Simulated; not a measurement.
# Grüneisen parameters and expansion of Mg3Sb2 (P-3m1), part 2 of 4

Wanted: mode Grüneisen parameters of Mg3Sb2 and a free-energy fit over volumes.

DFT LDA, scalar-relativistic, plane waves, PAW; PAW set soft_1.

So far. Step 2 (A first coarse run): The start is under -2.0 GPa at this level and looks like an insulator or semiconductor on this mesh. Step 4 (Relaxing to small residual forces and stress): The residual pressure is 0.0047 GPa, small enough for phonons.

The database entry behind the starting cell differs from later determinations by our own check (about 0.5 % long), so it need not match the best structure at ambient conditions.

## 5. Lattice dynamics at this volume, V/V0 1

The same q-mesh and k-mesh are kept at every volume, so that much of their error can cancel in the differences.

input.yaml

```yaml
crystal:
  lattice:
    - [4.4986178592, 0.0, 0.0]
    - [-2.2493089296, 3.895917348, 0.0]
    - [0.0, 0.0, 7.1157571275]
  atoms:
    - { symbol: Mg, position: [0.3333333333, 0.6666666667, 0.6322699426] }
    - { symbol: Mg, position: [0.6666666667, 0.3333333333, 0.3677300574] }
    - { symbol: Mg, position: [0.0, 0.0, 0.0] }
    - { symbol: Sb, position: [0.3333333333, 0.6666666667, 0.2246026731] }
    - { symbol: Sb, position: [0.6666666667, 0.3333333333, 0.7753973269] }
kpoints:
  mp_grid: { grid: [10, 10, 6] }
hamiltonian:
  xc: lda
  pseudopotentials: { kind: paw, paw: { folder: soft_1 }, xc_functional: pbe }
scf:
  occupations: { method: gaussian, width: 0.01 }
  lower_state_search: "off"
output:
  eigenvalues: true
phonons:
  method: dfpt
  qmesh: [2, 2, 1]
  temperatures: { t_max: 1000, t_step: 50 }
  qpath:
    path:
      - [[0.0, 0.0, 0.0], [0.5, 0.0, 0.0], [0.33333333, 0.33333333, 0.0], [0.0, 0.0, 0.0], [0.0, 0.0, 0.5], [0.5, 0.0, 0.5], [0.33333333, 0.33333333, 0.5], [0.0, 0.0, 0.5]]
      - [[0.5, 0.0, 0.5], [0.5, 0.0, 0.0]]
      - [[0.33333333, 0.33333333, 0.5], [0.33333333, 0.33333333, 0.0]]
    npoints: 10
```

The run is started by

```
$ dft run input.yaml --threads 8 --pin off --max-ram 16384MiB --backend cpu --events-out ev --progress --plain --runs-dir out
```

Numbers of over 12 decimals in the logs are rounded to 6 here.

Log:

```text
[...]
Crystal: 5 atoms, lattice volume = 124.712 Å³
Basis set: ecut = 420 eV, 2429 PW (Γ), exchange–correlation on 64×64×96 points (8 copies of the dense FFT grid, shifted against one another)
Bands: 36, of which v1, the nominal top of the filled ones, is band 30 counted from 1 (29 counted from 0)
Symmetry: 12 space group operations
k-points: 72 of 600
[...]
SCF iter   1: F=—  HF=-18378.846837 eV  |F-HF|=—  |Δ(HF+E_count)|=         —  Δρ=2.78e-2  dr2=1.22e0  ethr=3.10e-3  ⟨swp⟩=8.2  Hψ=12529  notcnv=0
[...]
SCF iter  11: F=-18378.607444 eV  HF=-18378.607444 eV  |F-HF|=7.28e-12  |Δ(HF+E_count)|=    0.00e0  Δρ=3.65e-8  dr2=1.71e-12  ethr=1.00e-12  ⟨swp⟩=12.6  Hψ=14833  notcnv=0
SCF 1 converged in 11 iterations: F = -18378.607444 eV  dr2 = 1.71e-12
[...]
NSCF: frozen V_eff on 72 k-points
WARN: eigensolver did not converge (k=4): 1 band(s) unlocked after 20 sweeps at ethr=2.16e-12 eV (storage-precision floor; scheduled 1.00e-12 eV) (lowest unlocked band 35, counted from 0; max residual 8.38e-6 eV among the unlocked bands, 8.38e-6 eV over every band; other slots of this pass that fall short are told together in one closing line; warning suppressed until the next SCF loop or pass starts)
WARN: eigensolver did not converge in 2 slots of this pass, the one above among them; of largest residual over every band (k=19): 1 band(s) unlocked (lowest unlocked band 35, counted from 0; max residual 4.16e-5 eV among the unlocked bands, 4.16e-5 eV over every band); of lowest unlocked band (k=4): band 35
[...]
DFPT response loops at q = (0, 0, 0) (fractional): preconditioner auto → Resta (q_TF=auto, 2.415 Å⁻¹)  ε∞=22.8 (no band partly filled); β = 1.00, the filter's whole step (`scf.mixing.beta` (0.50) is not read by the response loops at its default; to damp them type it under 1.00, their step now; it binds the ground state too); Broyden in place of MSR1
[...]
SCF converged after 11 iterations
Free energy (F): -18378.607444 eV
[...]
Internal energy: -18378.607444 eV  (E = F + TS)
E sigma→0 (E₀):  -18378.607444 eV
Fermi energy:    7.790462 eV
[...]
--- Band table (eV; the first three rows and the last of 72) ---
  k-point 0: bands = [... 26 lower, 6.5754, 7.3103, 7.3103, 7.7336, 8.9318, 8.9718, 10.8148, 10.8148, ... 2 higher]
  k-point 1: bands = [... 26 lower, 6.6210, 6.9379, 7.2598, 7.2598, 9.0458, 9.4865, 10.6747, 10.6747, ... 2 higher]
  k-point 2: bands = [... 26 lower, 6.7488, 6.7488, 7.1204, 7.1204, 9.2656, 9.8098, 10.5088, 10.5088, ... 2 higher]
  k-point 71: bands = [... 26 lower, 3.7549, 4.3559, 6.6409, 6.6730, 9.4513, 9.5186, 10.3522, 10.4554, ... 2 higher]
--- Phonons (Γ-DFPT): 6 representative perturbations + reference (Σ response iterations 18) ---
  ASR residual: 3.908e-5 → 0.000e0 eV/Å²; symmetrization residual: 4.961e-6 eV/Å²
  ASR residual per site (eV/Å²): 3.91e-5 3.91e-5 8.07e-6 2.82e-5 2.82e-5
  Γ frequencies (cm⁻¹): 0.00 0.00 0.00 76.52 76.52 119.12 134.54 134.54 150.98 221.65 226.10 226.10 246.09 246.09 250.35
--- Phonons (arbitrary-q DFPT): 2 irreducible q on the 2×2×1 mesh ---
  q = [0.0000, 0.0000, 0.0000] (star 1, of the zone-centre solve; hermiticity 2.09e-6, symmetrization 8.91e-12): -0.00 -0.00 -0.00 76.52 76.52 119.12 134.54 134.54 150.98 221.65 226.10 226.10 246.09 246.09 250.35
  q = [0.0000, -0.5000, 0.0000] (star 3, 9 solved perturbations on 172 of 600 k-point pairs; hermiticity 2.88e-6, symmetrization 1.01e-7): 26.75 61.39 73.78 77.99 101.44 107.52 128.55 145.57 160.92 198.32 206.20 218.84 250.18 266.13 272.38
  sum rule: each row above includes the acoustic sum rule's correction from the zone centre's row sums; it moved no ω² by more than (0.66 cm⁻¹)²
  mesh force constants: q→R imaginary residual 1.23e-17; ASR residual 3.908e-5 → 0.000e0 eV/Å²; symmetrization residual 2.665e-15 eV/Å²
  interpolated dispersion: 93 rows × 15 modes
  density of states and harmonic sums: on the 16×16×9 q-mesh, interpolated from the force constants of a 2×2×1 supercell (no non-analytic term)
  largest difference from the sums on the solved wave vectors: F 1.50e-1 eV, S 2.14e-4 and C_V 6.45e-5 eV/K
  zero-point energy: 0.142040 eV/cell   skipped modes (ω ≤ 0): 3   left out of the sums: 8.68e-5 of the cell's modes: C_V's classical limit lies that fraction below 3 k_B per atom; for a crystal, a wire or a layer, F and S can be off by more, and a phonons.interpolated_qmesh denser along its periods is the remedy for the sampling
```

Elapsed: 2.1 min, on 8 threads of Arm Neoverse V1, shared host; peak memory 2 GiB; 17 min of CPU time.

Numbers from this step:

```
lowest frequency on the path             : 0 cm⁻¹
zero-point energy                        : 0.1420 eV/cell
point group                              : -3m
highest frequency                        : 274.2 cm⁻¹
Debye temperature from the second moment : 316 K
```

No LO-TO term. Phonon branches along the path, in cm⁻¹:

```csv
point,branch 1,branch 2,branch 3,branch 4,branch 12,branch 13,branch 14,branch 15
Γ,0,0,0,76,226,246,246,250
halfway,22,46,74,75,223,249,252,264
M,27,61,74,78,219,250,266,272
halfway,42,68,74,89,232,254,264,266
K,52,72,72,102,243,258,258,260
halfway,31,52,73,86,227,250,255,264
Γ,0,0,0,76,226,246,246,250
halfway,27,27,51,70,226,246,246,252
A,47,47,58,58,226,246,246,252
halfway,46,62,66,76,224,248,253,260
L,25,65,79,79,220,250,263,274
halfway,55,73,80,80,230,254,261,270
H,74,81,81,83,238,259,259,264
halfway,55,66,68,76,228,250,256,259
A,47,47,58,58,226,246,246,252
jump to L,25,65,79,79,220,250,263,274
halfway,26,63,75,80,220,250,265,273
M,27,61,74,78,219,250,266,272
jump to H,74,81,81,83,238,259,259,264
halfway,61,76,76,95,240,259,259,262
K,52,72,72,102,243,258,258,260
```

Tetrahedra on 16 16 9, mean over bins of 5 cm⁻¹. Phonon density of states against wavenumber; read off at these points:

wavenumber (cm⁻¹), phonon density of states (1/cm⁻¹/cell) and a bar:
```
        2      0.000 
       18      0.005 #
       28      0.029 #####
       42      0.040 #######
       52      0.033 ######
       68      0.101 ###################
       78      0.132 #########################
       92      0.037 #######
       98      0.112 #####################
      108      0.113 #####################
      118      0.012 ##
      132      0.062 ############
      142      0.084 ################
      158      0.100 ###################
      168      0.000 
      182      0.000 
      198      0.083 ################
      208      0.068 #############
      222      0.082 ################
      232      0.039 #######
      248      0.107 ####################
      252      0.133 #########################
      258      0.092 #################
      262      0.159 ##############################
      272      0.030 ######
```

Harmonic. Thermo, by row:

```csv
T (K),F_vib (meV/atom),S (J/mol-atom/K),C_V (J/mol-atom/K)
0,28.41,0,0
50,27.49,5.236,8.82
100,22.47,14.08,16.73
150,13.14,21.66,20.43
200,0.27,27.8,22.18
250,-15.49,32.86,23.1
300,-33.65,37.12,23.63
350,-53.86,40.79,23.96
400,-75.85,44.01,24.19
450,-99.41,46.87,24.34
500,-124.4,49.44,24.45
550,-150.6,51.77,24.54
600,-178,53.91,24.6
650,-206.4,55.88,24.65
700,-235.9,57.71,24.69
750,-266.2,59.41,24.72
800,-297.4,61.01,24.75
850,-329.4,62.51,24.77
900,-362.2,63.93,24.79
950,-395.7,65.27,24.8
1000,-429.9,66.54,24.82
```

The modes has structure finer than the step of the table below, so its rows give means over 10 cm⁻¹, whole bins alone (the curve runs from -10 to 292 cm⁻¹). Peaks (cm⁻¹: height): Mg 144.0: 0.0770, 159.2: 0.0800, 195.4: 0.0767, 225.8: 0.0894, 250.5: 0.130, 261.9: 0.134; Sb 75.6: 0.119, 100.3: 0.0968, 225.8: 0.0176.

Phonopy on the run's constants, 15x15x9 mesh, Gaussian sigma 2.2 cm⁻¹. Modes against wavenumber; means over each step; values in 1/cm⁻¹/cell:

```csv
wavenumber (cm⁻¹),Mg,Sb
0,4.2e-5,1.4e-4
10,3.7e-4,0.00131
20,0.00191,0.00715
30,0.00630,0.0242
40,0.00712,0.0290
50,0.00703,0.0304
60,0.00908,0.0443
70,0.0162,0.0945
80,0.0151,0.0938
90,0.00583,0.0410
100,0.0153,0.0851
110,0.00965,0.0533
120,0.0350,0.00518
130,0.0540,0.00600
140,0.0658,0.00619
150,0.0564,0.00743
160,0.0552,0.00882
170,0.00108,1.9e-4
180,9.4e-5,7.5e-6
190,0.0305,0.00247
200,0.0652,0.00746
210,0.0483,0.00764
220,0.0513,0.00923
230,0.0558,0.0108
240,0.0197,0.00293
250,0.102,0.0103
260,0.112,0.00832
270,0.0508,0.00248
280,0.00178,6.3e-5
```

No LO-TO term. The modes at Γ (shares of kinetic energy by element, %):

```csv
mode,frequency (cm⁻¹),symmetry,Mg %,Sb %
1,0.0,-,23,77
2,0.0,-,23,77
3,0.0,-,23,77
4,76.5,Eg,8,92
5,76.5,Eg,8,92
6,119.1,A1g,1,99
7,134.5,Eu,93,7
8,134.5,Eu,93,7
9,151.0,A2u,80,20
10,221.7,A1g,99,1
11,226.1,Eu,84,16
12,226.1,Eu,84,16
13,246.1,Eg,92,8
14,246.1,Eg,92,8
15,250.3,A2u,97,3
```

Displacements in mode 4 (76.5 cm⁻¹), the largest set to 1:
```
Mg1  0.00  0.68  0.00
Mg2  0.00 -0.68  0.00
Mg3  0.00  0.00  0.00
Sb4  0.00 -1.00  0.00
Sb5  0.00  1.00  0.00
```

Displacements in mode 14 (246.1 cm⁻¹), the largest set to 1:
```
Mg1  0.00  1.00  0.00
Mg2  0.00 -1.00  0.00
Mg3  0.00  0.00  0.00
Sb4  0.00  0.14  0.00
Sb5  0.00 -0.14  0.00
```

No mode is imaginary beyond numerical noise at the solved wavevectors.

## 6. A cell at another volume, V/V0 1.015

Each volume of the series is relaxed in shape and positions, since modes respond to internal strain as well.

The cell differs from the one that the last finished run ended in (a 4.499 → 4.521 Å, b 4.499 → 4.521 Å, c 7.116 → 7.151 Å).

input.yaml, the sections that differ from step 5:

```yaml
crystal:
  lattice:
    - [4.520999411, 0.0, 0.0]
    - [-2.2604997055, 3.9153003404, 0.0]
    - [0.0, 0.0, 7.151159487]
  atoms:
    - { symbol: Mg, position: [0.3333333333, 0.6666666667, 0.6322699426] }
    - { symbol: Mg, position: [0.6666666667, 0.3333333333, 0.3677300574] }
    - { symbol: Mg, position: [0.0, 0.0, 0.0] }
    - { symbol: Sb, position: [0.3333333333, 0.6666666667, 0.2246026731] }
    - { symbol: Sb, position: [0.6666666667, 0.3333333333, 0.7753973269] }
output:
  forces: true
  stress: true
  eigenvalues: true
  write_density: true
  write_potential: true
  elf: true
  volumetric_format: npy
relax:
  adjacent_minimum: "off"
  f_tol: 0.001
  max_steps: 60
  cell: { stress_tol: 0.01, fix: [volume] }
# kpoints, hamiltonian, scf: as in step 5
# phonons: removed
```

Log:

```text
[...]
Crystal: 5 atoms, lattice volume = 126.583 Å³
Basis set: ecut = 420 eV, 2453 PW (Γ)
Bands: 36, of which v1, the nominal top of the filled ones, is band 30 counted from 1 (29 counted from 0)
Symmetry: 12 space group operations
[...]
k-points: 72 of 600
[...]
SCF iter   1: F=—  HF=-18378.841162 eV  |F-HF|=—  |Δ(HF+E_count)|=         —  Δρ=2.76e-2  dr2=1.21e0  ethr=3.10e-3  ⟨swp⟩=8.2  Hψ=12548  notcnv=0
[...]
SCF iter   8: F=-18378.603217 eV  HF=-18378.603217 eV  |F-HF|=1.34e-9  |Δ(HF+E_count)|=   3.21e-8  Δρ=1.65e-6  dr2=3.64e-9  ethr=1.67e-10  ⟨swp⟩=14.8  Hψ=19028  notcnv=0
SCF 1 converged in 8 iterations: F = -18378.603217 eV  dr2 = 3.64e-9
[...]
relax step   1: F+E_penalty+E_count = -18378.60321655 eV  Δ(F+E_penalty+E_count) = +0.000e0 eV  max|allowed force component| = 3.303e-2 eV/Å  Δτ_max = 0.0000 Å  P = -0.719 GPa  Ω = 126.583 Å³  fix = [volume]  reactions: volume -0.719 GPa  (8 SCF iters, dr2 threshold 1.00e-7 eV, accepted)
[...]
SCF iter   5: F=-18378.603250 eV  HF=-18378.603250 eV  |F-HF|=1.07e-8  |Δ(HF+E_count)|=   1.74e-8  Δρ=2.70e-6  dr2=1.95e-8  ethr=1.14e-10  ⟨swp⟩=8.7  Hψ=16017  notcnv=0
SCF 2 converged in 5 iterations: F = -18378.603250 eV  dr2 = 1.95e-8
relax step   2: F+E_penalty+E_count = -18378.60325037 eV  Δ(F+E_penalty+E_count) = -3.383e-5 eV  max|allowed force component| = 3.073e-2 eV/Å  Δτ_max = 0.0105 Å  P = -0.654 GPa  Ω = 126.583 Å³  energy of the carried Pulay correction = +3.135e-18 eV  fix = [volume]  reactions: volume -0.654 GPa  (5 SCF iters, dr2 threshold 6.82e-8 eV, accepted)
[...]
SCF iter   4: F=-18378.603415 eV  HF=-18378.603415 eV  |F-HF|=7.98e-9  |Δ(HF+E_count)|=   7.65e-9  Δρ=3.20e-6  dr2=2.53e-8  ethr=9.83e-11  ⟨swp⟩=10.5  Hψ=18492  notcnv=0
SCF 3 converged in 4 iterations: F = -18378.603415 eV  dr2 = 2.53e-8
relax step   3: F+E_penalty+E_count = -18378.60341479 eV  Δ(F+E_penalty+E_count) = -1.644e-4 eV  max|allowed force component| = 1.733e-3 eV/Å  Δτ_max = 0.0049 Å  P = -0.684 GPa  Ω = 126.583 Å³  energy of the carried Pulay correction = +4.389e-17 eV  fix = [volume]  reactions: volume -0.684 GPa  (4 SCF iters, dr2 threshold 5.90e-8 eV, accepted)
[...]
relax step   4: F+E_penalty+E_count = -18378.60341503 eV  Δ(F+E_penalty+E_count) = -2.361e-7 eV  max|allowed force component| = 7.927e-4 eV/Å  Δτ_max = 0.0001 Å  P = -0.684 GPa  Ω = 126.583 Å³  energy of the carried Pulay correction = +1.944e-16 eV  fix = [volume]  reactions: volume -0.684 GPa  (5 SCF iters, dr2 threshold 1.88e-10 eV, accepted)
[...]
SCF iter   6: F=-18378.603414 eV  HF=-18378.603414 eV  |F-HF|=3.64e-12  |Δ(HF+E_count)|=  7.28e-12  Δρ=3.15e-8  dr2=7.03e-13  ethr=1.00e-12  ⟨swp⟩=5.0  Hψ=8989  notcnv=0
SCF 5 converged in 6 iterations: F = -18378.603414 eV  dr2 = 7.03e-13
relax step   5: F+E_penalty+E_count = -18378.60341367 eV  Δ(F+E_penalty+E_count) = +1.360e-6 eV  max|allowed force component| = 7.933e-4 eV/Å  Δτ_max = 0.0000 Å  P = -0.684 GPa  Ω = 126.583 Å³  fix = [volume]  reactions: volume -0.684 GPa  stress off target by 6.94e-3 GPa on what of the cell is left free  SCF on the basis re-selected at this cell (its energy is not comparable with the rows above)  (6 SCF iters)
[...]
SCF converged after 6 iterations
Free energy (F): -18378.603414 eV
[...]
Internal energy: -18378.603414 eV  (E = F + TS)
E sigma→0 (E₀):  -18378.603414 eV
Fermi energy:    7.601485 eV
[...]
--- Forces (eV/Å), atoms counted from 1 ---
  atom   1  Mg    -0.00000000    -0.00000000     0.00076411
  atom   2  Mg     0.00000000     0.00000000    -0.00076411
  atom   3  Mg    -0.00000000    -0.00000000     0.00000000
  atom   4  Sb     0.00000000     0.00000000     0.00079326
  atom   5  Sb     0.00000000    -0.00000000    -0.00079326
  max |Σ_I F_I| component: 1.39e-17 eV/Å
--- Stress (GPa, compression-positive) ---
       -0.681007      -0.000000      -0.000000
        0.000000      -0.681007       0.000000
       -0.000000       0.000000      -0.691411
  P = ⅓ Tr σ = -0.6845 GPa (-6.845 kbar)
--- Band table (eV; the first three rows and the last of 72) ---
  k-point 0: bands = [... 26 lower, 6.4230, 7.1429, 7.1429, 7.5491, 8.6774, 8.7752, 10.6349, 10.6349, ... 2 higher]
  k-point 1: bands = [... 26 lower, 6.4676, 6.7531, 7.0935, 7.0935, 8.8488, 9.2434, 10.4986, 10.4986, ... 2 higher]
  k-point 2: bands = [... 26 lower, 6.5926, 6.5926, 6.9573, 6.9573, 9.0675, 9.5846, 10.3356, 10.3356, ... 2 higher]
  k-point 71: bands = [... 26 lower, 3.6404, 4.2310, 6.4745, 6.5091, 9.2590, 9.3359, 10.1817, 10.2313, ... 2 higher]
--- Relaxed structure (4 steps of the walk, 4 accepted, 1 SCFs on fresh bases) ---
[...]
cell:  # Å, volume = 126.5832 Å³
    - [4.519460, 0, 1.9737983309488382e-19]
    - [-2.259730, 3.913967, 0]
    - [3.1220854896560115e-19, 0, 7.156031]
  atoms:
    - { symbol: Mg, position: [0.333333, 0.666667, 0.632418] }
    - { symbol: Mg, position: [0.666667, 0.333333, 0.367582] }
    - { symbol: Mg, position: [0, 0, 0] }
    - { symbol: Sb, position: [0.333333, 0.666667, 0.225370] }
    - { symbol: Sb, position: [0.666667, 0.333333, 0.774630] }
```

The job ended after 13 s (8 threads; peak memory 0.66 GiB).

The steps of the relaxation:

```csv
step,energy less that of the first step (eV),largest force component (eV/Å),pressure (GPa),volume (Å³)
1,0.0000,0.0330,-0.72,126.58
2,0.0000,0.0307,-0.65,126.58
3,-0.0002,0.0017,-0.68,126.58
4,-0.0002,0.0008,-0.68,126.58
5*,-0.0002,0.0008,-0.68,126.58
```

Relaxation steps marked * repeat the geometry before them on a plane-wave basis chosen anew for their cell, so energy and pressure can jump there.

The run keeps the 12 symmetry operations that it works with, so distortions that break them were not tested.

```csv
"conventional cell, symmetrised",before,after,change
a (Å),4.521,4.519,-0.0 %
b (Å),4.521,4.519,-0.0 %
c (Å),7.151,7.156,+0.1 %
volume (Å³/atom),25.32,25.32,-0.0 %
```

This step gave:

```yaml
pressure: -0.6845 GPa
gap_on_the_k_mesh: 0.1065 eV
volume_per_atom: 25.32 Å³/atom
```

Electrostatic potential energy in the ac plane at fractional y = 0.333, with atoms of Mg and Sb within 0.2 Å of it. With pseudopotentials it is smooth inside the atoms' cores, unlike the true potential.

Ten even steps from '0' (-41 eV) to '9' (11 eV), each cell a mean:
```
99999999999999
99999998767899
99999986323589
99999973111268
99999962111258
99999963111258
99999985222479
99999998655789
99999999888999
99999999999999
99999999888999
99999997534789
99999985000489
99999984000279
99999985000379
99999987423689
99999998878899
99999999999999
99999999999999
99999999999999
99999999999999
99999999999999
```
Columns run along a (4.5 Å; values clipped at the 3rd and 97th percentile), rows up along c (7.2 Å). Atoms in or near the plane, at fractional coordinates: Mg at (0.67, 0.37), Sb at (0.67, 0.77).

ELF in the ac plane at fractional y = 0.333, with atoms of Mg and Sb within 0.2 Å of it. It is the smooth field of the valence electrons, not physical close to the nuclei.

Ten even steps from '_' (0.05) to '@' (0.71), each cell a mean:
```
::......::==**##########**==
==::..::==##%%%%******##%%##
##--::--**%%%%**==--==++##@@
%%==::--##@@##==..____--**%%
%%++::==##%%**--______::++%%
%%++::==##%%**--______::++%%
##==::--##@@##++--..::==**%%
**--..::++%%%%##++++++**%%@@
++::__..==##%%@@%%%%%%@@@@##
--......--++##%%%%%%%%%%##++
::::..::::--====::::::--====
------------..__..::..__..::
++++++++++==__..==--==::__::
##########++..::--..::--__--
%%%%##%%%%##::..==----::..++
%%%%%%%%%%%%==__::--::__::##
@@%%%%%%%%%%**::______..++%%
@@@@@@@@@@%%++--..____::++##
%%@@@@@@@@##==::______..--**
##%%@@@@##++::__________..==
==++****==::..____..____..::
::::----::::::--======--::::
```
Columns run along a (4.5 Å), rows up along c (7.2 Å). Atoms in or near the plane, at fractional coordinates: Mg at (0.67, 0.37), Sb at (0.67, 0.77).

Valence density in the ac plane at fractional y = 0.333, with atoms of Mg and Sb within 0.2 Å of it. It is the smooth field of the valence electrons, not physical close to the nuclei.

Ten steps, logarithmic in the rise over the least value, from '0' (0 e/Å³) to '9' (24 e/Å³), each cell a mean:
```
00000000111000
00000011222110
00000012444211
00000124677521
00000125788531
00000124787521
00000113565321
00000011232211
00000001111100
00000000111000
00000000000000
00000000232000
00000002687300
00000003899410
00000002787300
01111001344100
11111000000000
11111000000000
01110000000000
00000000000000
00000000000000
00000000000000
```
Columns run along a (4.5 Å), rows up along c (7.2 Å). Atoms in or near the plane, at fractional coordinates: Mg at (0.67, 0.37), Sb at (0.67, 0.77).

[end of part 2 of 4]

[Logs are printed without paths, hosts, clocks, repeated set-up lines and the standing remarks that a program may print on its own settings, such as how far it seeks lower states.]

[Hosts, paths, dates, database ids (printed as entryN), source tags and the programs' standing remarks are cut or masked in the printed files.]

[A step with changed settings may run another functional than the one named; its input shows which.]

[Of the runs on displaced cells, only some may be shown.]
